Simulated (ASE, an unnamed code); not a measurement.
**Structural relaxation of MgAl2C2 (P-3m1) (90 atoms)**

Aim: bring MgAl2C2 (P-3m1) (90 atoms) to a nearby minimum of the energy and see what moves.

Program: the unnamed code. Level of theory: Kohn-Sham DFT, PBE, PAW (set soft_2), plane waves. Results are calculated unless marked as measured.

### 1. The starting structure

The cell holds 90 atoms: 18 Mg, 36 Al and 36 C. Cell: a = 10.131 Å, b = 10.131 Å, c = 11.634 Å, α = 90.0°, β = 90.0°, γ = 120.0°. It derives from MgAl2C2 (P-3m1), repeated 3×3×2. MgAl2C2, space group P-3m1, structure from the Crystallography Open Database, 3 x 3 x 2 conventional cells; every coordinate displaced by a Gaussian of 0.01 Å.

### 2. Single point at the start

A single point comes first, to see the forces before anything moves.

The input, input.yaml:

```yaml
crystal:
  lattice:
    - [10.131, 0.0, 0.0]
    - [-5.0655, 8.7737, 0.0]
    - [0.0, 0.0, 11.634]
  atoms:
    - { symbol: Mg, position: [0.00171, 0.99747, 0.0003] }
    - { symbol: Al, position: [0.1116, 0.22258, 0.18836] }
    - { symbol: Al, position: [0.22396, 0.11174, 0.31083] }
    - { symbol: C, position: [0.10928, 0.22325, 0.36899] }
    - { symbol: C, position: [0.2228, 0.11123, 0.13245] }
    - { symbol: Mg, position: [0.00155, 0.00091, 0.49833] }
    - { symbol: Al, position: [0.11048, 0.22284, 0.68871] }
    - { symbol: Al, position: [0.22067, 0.11159, 0.81171] }
    - { symbol: C, position: [0.11222, 0.22214, 0.86809] }
    - { symbol: C, position: [0.22097, 0.11005, 0.63213] }
    - { symbol: Mg, position: [0.00013, 0.3327, 0.99872] }
    - { symbol: Al, position: [0.11057, 0.55392, 0.18691] }
    - { symbol: Al, position: [0.22276, 0.44478, 0.3105] }
    - { symbol: C, position: [0.11062, 0.55343, 0.36803] }
    - { symbol: C, position: [0.22192, 0.44458, 0.13239] }
    - { symbol: Mg, position: [0.9992, 0.33279, 0.49979] }
    - { symbol: Al, position: [0.10991, 0.5554, 0.68782] }
    - { symbol: Al, position: [0.22343, 0.44437, 0.8099] }
    - { symbol: C, position: [0.11025, 0.55442, 0.86559] }
    - { symbol: C, position: [0.22243, 0.44493, 0.63199] }
    - { symbol: Mg, position: [0.00112, 0.66747, 0.99946] }
    - { symbol: Al, position: [0.11138, 0.89048, 0.1899] }
    - { symbol: Al, position: [0.22234, 0.77803, 0.3122] }
    - { symbol: C, position: [0.11238, 0.89143, 0.36753] }
    - { symbol: C, position: [0.22151, 0.77836, 0.13296] }
    - { symbol: Mg, position: [0.99979, 0.6668, 0.49891] }
    - { symbol: Al, position: [0.11227, 0.88867, 0.6883] }
    - { symbol: Al, position: [0.22085, 0.77596, 0.80965] }
    - { symbol: C, position: [0.11003, 0.88783, 0.86913] }
    - { symbol: C, position: [0.22164, 0.77749, 0.63095] }
    - { symbol: Mg, position: [0.33322, 0.00013, 0.00049] }
    - { symbol: Al, position: [0.44307, 0.22141, 0.18729] }
    - { symbol: Al, position: [0.55336, 0.10983, 0.3119] }
    - { symbol: C, position: [0.44574, 0.22219, 0.36752] }
    - { symbol: C, position: [0.55474, 0.11147, 0.13198] }
    - { symbol: Mg, position: [0.33469, 0.00028, 0.50033] }
    - { symbol: Al, position: [0.44588, 0.22175, 0.68972] }
    - { symbol: Al, position: [0.55543, 0.1106, 0.81166] }
    - { symbol: C, position: [0.44197, 0.22059, 0.86641] }
    - { symbol: C, position: [0.55409, 0.11239, 0.63297] }
    - { symbol: Mg, position: [0.33357, 0.33321, 0.99928] }
    - { symbol: Al, position: [0.44405, 0.55624, 0.18808] }
    - { symbol: Al, position: [0.55382, 0.4436, 0.3111] }
    - { symbol: C, position: [0.44347, 0.55596, 0.36733] }
    - { symbol: C, position: [0.556, 0.44437, 0.13264] }
    - { symbol: Mg, position: [0.33093, 0.33341, 0.50027] }
    - { symbol: Al, position: [0.44634, 0.5566, 0.68944] }
    - { symbol: Al, position: [0.55647, 0.44444, 0.81152] }
    - { symbol: C, position: [0.44358, 0.55504, 0.86781] }
    - { symbol: C, position: [0.55752, 0.44574, 0.63257] }
    - { symbol: Mg, position: [0.33327, 0.66647, 0.99892] }
    - { symbol: Al, position: [0.44518, 0.88873, 0.18861] }
    - { symbol: Al, position: [0.55486, 0.7761, 0.31006] }
    - { symbol: C, position: [0.44532, 0.88789, 0.36753] }
    - { symbol: C, position: [0.55576, 0.77588, 0.1321] }
    - { symbol: Mg, position: [0.33586, 0.66873, 0.49803] }
    - { symbol: Al, position: [0.44357, 0.89093, 0.68822] }
    - { symbol: Al, position: [0.55513, 0.77939, 0.81065] }
    - { symbol: C, position: [0.4458, 0.88971, 0.86639] }
    - { symbol: C, position: [0.55569, 0.77824, 0.63175] }
    - { symbol: Mg, position: [0.66631, 0.00035, 0.99874] }
    - { symbol: Al, position: [0.77815, 0.22133, 0.18796] }
    - { symbol: Al, position: [0.88826, 0.1103, 0.31102] }
    - { symbol: C, position: [0.77678, 0.22251, 0.36666] }
    - { symbol: C, position: [0.88967, 0.10995, 0.1323] }
    - { symbol: Mg, position: [0.66509, 0.99996, 0.49973] }
    - { symbol: Al, position: [0.77748, 0.22308, 0.68925] }
    - { symbol: Al, position: [0.89084, 0.11221, 0.81203] }
    - { symbol: C, position: [0.77668, 0.21928, 0.86664] }
    - { symbol: C, position: [0.88996, 0.11274, 0.6323] }
    - { symbol: Mg, position: [0.66709, 0.33309, 0.99936] }
    - { symbol: Al, position: [0.77861, 0.55622, 0.18948] }
    - { symbol: Al, position: [0.89016, 0.4454, 0.3116] }
    - { symbol: C, position: [0.77874, 0.55657, 0.36631] }
    - { symbol: C, position: [0.88886, 0.44523, 0.13464] }
    - { symbol: Mg, position: [0.66637, 0.33474, 0.50085] }
    - { symbol: Al, position: [0.77791, 0.55586, 0.6885] }
    - { symbol: Al, position: [0.88691, 0.44456, 0.81168] }
    - { symbol: C, position: [0.77737, 0.55502, 0.86721] }
    - { symbol: C, position: [0.88817, 0.44332, 0.63288] }
    - { symbol: Mg, position: [0.66707, 0.66623, 0.99961] }
    - { symbol: Al, position: [0.77909, 0.8903, 0.18847] }
    - { symbol: Al, position: [0.89089, 0.77789, 0.31165] }
    - { symbol: C, position: [0.77815, 0.889, 0.36824] }
    - { symbol: C, position: [0.88949, 0.77975, 0.13171] }
    - { symbol: Mg, position: [0.66708, 0.66805, 0.50079] }
    - { symbol: Al, position: [0.77706, 0.88716, 0.6881] }
    - { symbol: Al, position: [0.88789, 0.77665, 0.81072] }
    - { symbol: C, position: [0.77737, 0.88891, 0.8674] }
    - { symbol: C, position: [0.88924, 0.77709, 0.63389] }
kpoints:
  mp_grid: { grid: [2, 2, 1] }
hamiltonian:
  xc: pbe
scf:
  occupations: { method: fermi_dirac, width: 0.05 }
output:
  forces: true
  stress: true
  populations: true
  dos:
    method: { smearing: { sigma: 0.1 } }
    de: 0.1
    projected: { site_lists: { Al: [Al], C: [C], Mg: [Mg] } }
  eigenvalues: true
```

Started as:

```console
$ dft run input.yaml --threads 4 --pin off --max-ram 8192MiB --backend cpu --events-out ev --progress --plain --runs-dir out
```

Numbers of over 12 decimals in the logs are rounded to 6 here.

Output:

```text
Engine: dft, aarch64-unknown-linux-gnu
Pseudopotentials: kind: paw
Pseudopotential: Mg, paw, valence charge 10, recommended cutoff 420 eV (normal), Mg.paw
Pseudopotential: Al, paw, valence charge 3, recommended cutoff 420 eV (normal), Al.paw
Pseudopotential: C, paw, valence charge 4, recommended cutoff 420 eV (normal), C.paw
Functional definition: PBE
  parameter kappa = 0.804
  parameter beta = 0.066725
  exchange = pbe_x(kappa = kappa, mu = beta*pi^2/3)
  correlation = pbe_c(beta = beta)
Crystal: 90 atoms, lattice volume = 1034.104 Å³
Basis set: ecut = 420 eV, 20175 PW (Γ), exchange–correlation on 144×144×160 points (8 copies of the dense FFT grid, shifted against one another)
Bands: 306, of which v1, the nominal top of the filled ones, is band 216 counted from 1 (215 counted from 0)
Symmetry: 1 space group operations
Space group: P1 (ITA 1), of the structure as read, at distance tolerance 1.0e-4 Å
k-points: 4
Non-local potential: Mg, projectors of the file, l = 0: 3, l = 1: 2, l = 2: 1
Non-local potential: Al, projectors of the file, l = 0: 2, l = 1: 2, l = 2: 1
Non-local potential: C, projectors of the file, l = 0: 2, l = 1: 2, l = 2: 1
PAW form: soft (Blöchl's): semilocal exchange-correlation on the pseudo side does not see the compensation charge
PAW one-centre angular grid: Mg, 110 points (default); XC on 64 Gauss nodes
PAW one-centre angular grid: Al, 110 points (default); XC on 64 Gauss nodes
PAW one-centre angular grid: C, 110 points (default); XC on 64 Gauss nodes
Initial density: superposition of atomic densities (neutral atoms: chi_scale 0, normalization atom), corrected by the library's trained network
Initial wavefunctions: pseudopotential atomic-orbital guess
Functional: x = pbe(κ = 0.804, μ = 0.219515), c = pbe(β = 0.066725)
SCF iter   1: F=—  HF=-63008.862798 eV  |F-HF|=—  |Δ(HF+E_count)|=         —  Δρ=1.72e-3  dr2=3.21e-2  ethr=1.77e-3  ⟨swp⟩=6.2  Hψ=5713  notcnv=0  defer=141
preconditioner: auto → Resta (q_TF=auto, 2.359 Å⁻¹)  ε∞=4.6  [insulator: Δε(μ)=1.664 eV  Ē_g=10.278 eV  σ=0.050 eV  W_gap=1.00  n_scr=224 (ndim 8)  ℏωp=19.6 eV  f_vac=0.000  D(μ)=0.00/eV (n_scr^D=0)  ε∞_Penn≈4.6]
SCF iter   2: F=—  HF=-63008.860238 eV  |F-HF|=—  |Δ(HF+E_count)|=   2.56e-3  Δρ=7.07e-4  dr2=3.71e-3  ethr=7.42e-6  ⟨swp⟩=2.0  Hψ=1764  notcnv=0  defer=207
SCF iter   3: F=—  HF=-63008.863074 eV  |F-HF|=—  |Δ(HF+E_count)|=   2.84e-3  Δρ=2.36e-4  dr2=3.43e-4  ethr=8.59e-7  ⟨swp⟩=2.0  Hψ=1484  notcnv=0  defer=207
SCF iter   4: F=—  HF=-63008.863508 eV  |F-HF|=—  |Δ(HF+E_count)|=   4.33e-4  Δρ=4.86e-5  dr2=3.28e-5  ethr=7.95e-8  ⟨swp⟩=2.0  Hψ=1484  notcnv=0  defer=207
SCF iter   5: F=—  HF=-63008.859400 eV  |F-HF|=—  |Δ(HF+E_count)|=   4.11e-3  Δρ=1.71e-5  dr2=4.91e-6  ethr=7.60e-9  ⟨swp⟩=2.0  Hψ=1484  notcnv=0  defer=207
SCF iter   6: F=—  HF=-63008.859401 eV  |F-HF|=—  |Δ(HF+E_count)|=   5.74e-7  Δρ=7.21e-6  dr2=8.42e-7  ethr=1.14e-9  ⟨swp⟩=2.0  Hψ=1400  notcnv=0  defer=207
SCF iter   7: F=-63008.859401 eV  HF=-63008.859401 eV  |F-HF|=3.07e-8  |Δ(HF+E_count)|=   1.28e-7  Δρ=2.61e-6  dr2=8.77e-8  ethr=2.31e-11  ⟨swp⟩=12.0  Hψ=7216  notcnv=0
SCF 1 converged in 7 iterations: F = -63008.859401 eV  dr2 = 8.77e-8
  greatest PAW one-centre occupation: 1.000 electrons in one spin orbital (limit 2), on the Mg atom at site 0 (counted from 0), in its partial waves of l = 0
SCF converged after 7 iterations
Free energy (F): -63008.859401 eV
Harris-Foulkes:  -63008.859401 eV  (|F-HF|=3.07e-8)
Internal energy: -63008.859401 eV  (E = F + TS)
E sigma→0 (E₀):  -63008.859401 eV
Entropy (-TS):   -0.000000 eV (-0.000 meV/atom)
Fermi energy:    9.362375 eV
--- Per-component energies (eV) ---
  E_band       = -4970.444977
  E_kinetic    = 5512.085445
  E_local      = -32776.888541  (includes V_loc(G=0)·N_el)
  E_nonlocal   = 3037.113562
  E_hartree    = 12040.018690
  E_xc         = -3749.564124
  E_vxc        = -3947.998217  (∫ρ·V_xc dr)
  E_paw        = -25663.271313  (= ΣΔE_a)
  E_vpaw       = -874.799985  (= ΣTr[D̂ρ^β])
  E_aug_tail   = 0.000023  (compensation charges beyond the density's cutoff)
  E_ewald      = -21408.353144
  E_smearing   = -0.000000  (= −TS)
  E_closure    = 0.000000  (closes the sum)
  Σ components = -63008.859401   (vs F -63008.859401, Δ=0.00e0)
--- Forces (eV/Å), atoms counted from 1 ---
  atom   1  Mg    -0.12448095     0.00498303    -0.01267290
  atom   2  Al    -0.07477444    -0.09092568    -2.92406268
  atom   3  Al    -0.27296782     0.24957028     3.32956728
  atom   4  C      0.39923053    -0.11344051    -1.13974736
  atom   5  C     -0.10109659     0.04525695     0.83055999
  atom   6  Mg    -0.05747313     0.05126795     0.12577890
  atom   7  Al     0.13244047    -0.09969367    -3.28725720
  atom   8  Al     0.20589374    -0.22672023     2.81979682
  atom   9  C     -0.16870615     0.12120099    -0.82652371
  atom  10  C      0.10116165     0.16153454     0.93605271
  atom  11  Mg     0.02495413     0.00602433     0.02841214
  atom  12  Al    -0.09471617     0.34423138    -2.72036902
  atom  13  Al    -0.17237887    -0.07021446     3.27158583
  atom  14  C     -0.05038245     0.33865578    -0.92054459
[...]
atom  89  C      0.05300035    -0.05852481    -0.88148189
  atom  90  C     -0.01920322     0.01931827     0.62567787
  max |Σ_I F_I| component: 2.59e-5 eV/Å
--- Stress (GPa, compression-positive) ---
        4.071119      -0.021371       0.015757
       -0.021371       4.126802       0.114785
        0.015757       0.114766       0.937836
  P = ⅓ Tr σ = 3.0453 GPa (30.453 kbar)
--- Band table (eV) ---
  k-point 0: bands = ["-66.6292", "-66.6132", "-66.6083", "-66.6031", [... 290 levels ...], "15.5149", "15.5322", "15.7327", "15.8596", "15.8796", "15.8994", "15.9091", "15.9133", "15.9219", "15.9297", "15.9461", "15.9538"]
[...]
--- Löwdin populations: 90 sites ---
  site symbol       q [e]
     0     Mg      8.3876
     1     Al      2.3789
     2     Al      2.3843
[...]
89      C      5.3101
  spilling = 0.009621 (of n_electrons = 432.000000)
```

Elapsed: 51 s, on 4 threads of Arm Neoverse V2, shared host; peak memory 5.5 GiB.

In the SCF lines HF is the Harris–Foulkes energy and dr2 the Hartree energy of the density residual, in eV; the loop may stop once dr2 is under the threshold and the program's other checks hold. Hψ counts applications of the Hamiltonian.

Numbers from this run:

| Quantity | Value |
| --- | --- |
| free energy | -63008.8594 eV |
| free energy per atom | -700.0984 eV/atom |
| SCF cycles | 7 |
| pressure | 3.045 GPa |
| r.m.s. force component | 1.174 eV/Å |
| longest force | 3.397 eV/Å |
| Fermi energy | 9.362 eV |
| gap (highest filled to lowest empty level) | 1.681 eV |
| spilling of the projection | 0.009621 |

The r.m.s. force component of 1.2 eV/Å and the pressure of 3.0 GPa set the starting point.

Length of the force by element:

```tsv
element	coordination	atoms	mean length of the force (eV/Å)	spread	least	most
Al	all	36	3.09	0.172	2.74	3.40
C	all	36	0.844	0.134	0.466	1.21
Mg	all	18	0.099	0.0451	0.0187	0.191
```

### 3. Cell and atoms relaxed

Cell and atoms are freed together, to release stress as well as forces.

input.yaml, the sections that differ from step 2:

```yaml
output:
  forces: true
relax:
  f_tol: 0.03
  max_steps: 176
  cell: {}
# crystal, kpoints, hamiltonian, scf: as in step 2
```

Output:

```text
[...]
Crystal: 90 atoms, lattice volume = 1034.104 Å³
Basis set: ecut = 420 eV, 20175 PW (Γ), exchange–correlation on 144×144×160 points (8 copies of the dense FFT grid, shifted against one another)
Bands: 306, of which v1, the nominal top of the filled ones, is band 216 counted from 1 (215 counted from 0)
Symmetry: 1 space group operations
[...]
k-points: 4
[...]
SCF iter   1: F=—  HF=-63008.862798 eV  |F-HF|=—  |Δ(HF+E_count)|=         —  Δρ=1.72e-3  dr2=3.21e-2  ethr=1.77e-3  ⟨swp⟩=6.2  Hψ=5713  notcnv=0  defer=141
[...]
SCF iter   7: F=-63008.859401 eV  HF=-63008.859401 eV  |F-HF|=3.07e-8  |Δ(HF+E_count)|=   1.28e-7  Δρ=2.61e-6  dr2=8.77e-8  ethr=2.31e-11  ⟨swp⟩=2.0  Hψ=3079  notcnv=0
SCF 1 converged in 7 iterations: F = -63008.859401 eV  dr2 = 8.77e-8
[...]
relax step   1: F+E_penalty+E_count = -63008.85940111 eV  Δ(F+E_penalty+E_count) = +0.000e0 eV  max|allowed force component| = 3.391e0 eV/Å  Δτ_max = 0.0000 Å  P = +3.045 GPa  Ω = 1034.104 Å³  (7 SCF iters, dr2 threshold 1.00e-7 eV, accepted)
[...]
relax step   2: F+E_penalty+E_count = -63014.99400823 eV  Δ(F+E_penalty+E_count) = -6.135e0 eV  max|allowed force component| = 1.198e0 eV/Å  Δτ_max = 0.1179 Å  P = +1.703 GPa  Ω = 1023.944 Å³  energy of the carried Pulay correction = +1.282e-2 eV  (6 SCF iters, dr2 threshold 9.00e-6 eV, accepted)
[...]
relax step   3: F+E_penalty+E_count = -63017.79942349 eV  Δ(F+E_penalty+E_count) = -2.805e0 eV  max|allowed force component| = 3.206e-1 eV/Å  Δτ_max = 0.0570 Å  P = +0.298 GPa  Ω = 1046.684 Å³  energy of the carried Pulay correction = -1.570e-2 eV  (6 SCF iters, dr2 threshold 9.00e-6 eV, accepted)
[...]
relax step   4: F+E_penalty+E_count = -63017.95267701 eV  Δ(F+E_penalty+E_count) = -1.533e-1 eV  max|allowed force component| = 3.950e-2 eV/Å  Δτ_max = 0.0273 Å  P = +0.276 GPa  Ω = 1041.533 Å³  energy of the carried Pulay correction = -9.295e-3 eV  (5 SCF iters, dr2 threshold 6.43e-6 eV, accepted)
[...]
relax step   5: F+E_penalty+E_count = -63017.95485708 eV  Δ(F+E_penalty+E_count) = -2.180e-3 eV  max|allowed force component| = 1.749e-3 eV/Å  Δτ_max = 0.0028 Å  P = +0.040 GPa  Ω = 1043.291 Å³  energy of the carried Pulay correction = -1.148e-2 eV  (5 SCF iters, dr2 threshold 4.99e-7 eV, accepted)
[...]
relax step   6: F+E_penalty+E_count = -63017.95453759 eV  Δ(F+E_penalty+E_count) = +3.195e-4 eV  max|allowed force component| = 8.941e-4 eV/Å  Δτ_max = 0.0002 Å  P = +0.003 GPa  Ω = 1043.588 Å³  energy of the carried Pulay correction = -1.186e-2 eV  (5 SCF iters, dr2 threshold 7.71e-9 eV, accepted)
[...]
relax step   7: F+E_penalty+E_count = -63017.96582065 eV  Δ(F+E_penalty+E_count) = -1.128e-2 eV  max|allowed force component| = 8.828e-4 eV/Å  Δτ_max = 0.0000 Å  P = +0.028 GPa  Ω = 1043.588 Å³  stress off target by 3.75e-2 GPa  SCF on the basis re-selected at this cell (its energy is not comparable with the rows above)  (4 SCF iters)
basis re-selected at this cell: Δ(F+E_penalty+E_count) = -1.128e-2 eV, ΔP = +0.025 GPa vs the last step (what re-selecting the basis moved, of the pressure what is left beyond the Pulay correction that the steps carried, after the strain that the cell walked since its last selection, [...]
SCF converged after 4 iterations
Free energy (F): -63017.965821 eV
[...]
Internal energy: -63017.965821 eV  (E = F + TS)
E sigma→0 (E₀):  -63017.965821 eV
Entropy (-TS):   -0.000000 eV (-0.000 meV/atom)
Fermi energy:    9.438084 eV
[...]
--- Forces (eV/Å), atoms counted from 1 ---
  atom   1  Mg     0.00004464     0.00030884     0.00001710
  atom   2  Al     0.00002667    -0.00010756     0.00065749
  atom   3  Al     0.00016281    -0.00023372    -0.00036039
  atom   4  C     -0.00009725     0.00016137     0.00030456
  atom   5  C     -0.00005090    -0.00019812    -0.00040020
  atom   6  Mg     0.00016098    -0.00043428    -0.00014487
  atom   7  Al    -0.00013608    -0.00011518     0.00034547
  atom   8  Al    -0.00000498     0.00035429    -0.00058243
  atom   9  C     -0.00001236    -0.00005633     0.00051853
  atom  10  C      0.00001796     0.00014913    -0.00043983
  atom  11  Mg     0.00003965    -0.00011823    -0.00019521
  atom  12  Al    -0.00012856    -0.00011827     0.00044247
  atom  13  Al     0.00010164     0.00024169    -0.00034111
  atom  14  C      0.00006225    -0.00013313     0.00024731
[...]
atom  89  C      0.00001350     0.00001280     0.00038810
  atom  90  C      0.00001613     0.00004508    -0.00076938
  max |Σ_I F_I| component: 8.05e-6 eV/Å
--- Stress (GPa, compression-positive) ---
        0.037410      -0.000013      -0.000069
       -0.000013       0.037460      -0.000061
       -0.000069      -0.000075       0.009483
  P = ⅓ Tr σ = 0.0281 GPa (0.281 kbar)
--- Relaxed structure (6 steps of the walk, 6 accepted, 1 SCFs on fresh bases) ---
  F+E_penalty+E_count = -63017.96582065 eV   max|allowed force component| = 8.828e-4 eV/Å   (the final SCF, on the basis selected at the relaxed cell)
  cell:  # Å, volume = 1043.5884 Å³
    - [10.174799, 7.93580847635265e-6, 1.3115989189473318e-5]
    - [-5.087393, 8.811609, 9.71190700532393e-6]
    - [1.5061831826111201e-5, 2.1574026375999286e-5, 11.639866]
  atoms:
    - { symbol: Mg, position: [-5.8120755088289116e-8, 1.000000, -0.000190269] }
    - { symbol: Al, position: [0.111121, 0.222240, 0.174846] }
    - { symbol: Al, position: [0.222234, 0.111133, 0.324763] }
    - { symbol: C, position: [0.111119, 0.222237, 0.364698] }
[...]
- { symbol: C, position: [0.888896, 0.777794, 0.634927] }
```

Run time: 2.5 min. Hardware: 4 threads; peak memory 5.6 GiB; 9.6 min of CPU time.

The steps of the relaxation:

```tsv
step	energy less that of the first step (eV)	largest force component (eV/Å)	pressure (GPa)	volume (Å³)
1	0.0000	3.3906	3.05	1034.10
2	-6.1346	1.1978	1.70	1023.94
3	-8.9400	0.3206	0.30	1046.68
4	-9.0933	0.0395	0.28	1041.53
5	-9.0955	0.0017	0.04	1043.29
6	-9.0951	0.0009	0.00	1043.59
7*	-9.1064	0.0009	0.03	1043.59
```

Relaxation steps marked * repeat the geometry before them on a plane-wave basis chosen anew for their cell, so energy and pressure can jump there.

```tsv
cell as run	before	after	change
a (Å)	10.131	10.175	+0.4 %
b (Å)	10.131	10.175	+0.4 %
c (Å)	11.634	11.640	+0.1 %
volume (Å³/atom)	11.49	11.60	+0.9 %
```

The atoms that moved most (Å, as changes of fractional coordinates times the final cell):

```tsv
atom	dx	dy	dz	length
Al28	0.005	0.016	0.176	0.177
Al22	0.005	-0.014	-0.175	0.176
Al37	-0.017	0.004	-0.173	0.174
Al18	-0.013	0.001	0.173	0.174
Al53	-0.001	0.015	0.171	0.172
Al47	-0.014	-0.009	-0.170	0.171
Al72	-0.005	-0.006	-0.170	0.170
Al67	0.007	-0.007	-0.168	0.168
```

The relaxation changed the energy by -101 meV/atom, and atoms moved by 0.10 Å r.m.s., 0.18 Å at most.

(Part 1 of 2 ends here.)

[Logs are printed without paths, hosts, clocks, repeated set-up lines and the standing remarks that a program may print on its own settings, such as how far it seeks lower states.]

[Hosts, paths, dates, database ids (printed as entryN), source tags and the programs' standing remarks are cut or masked in the printed files.]
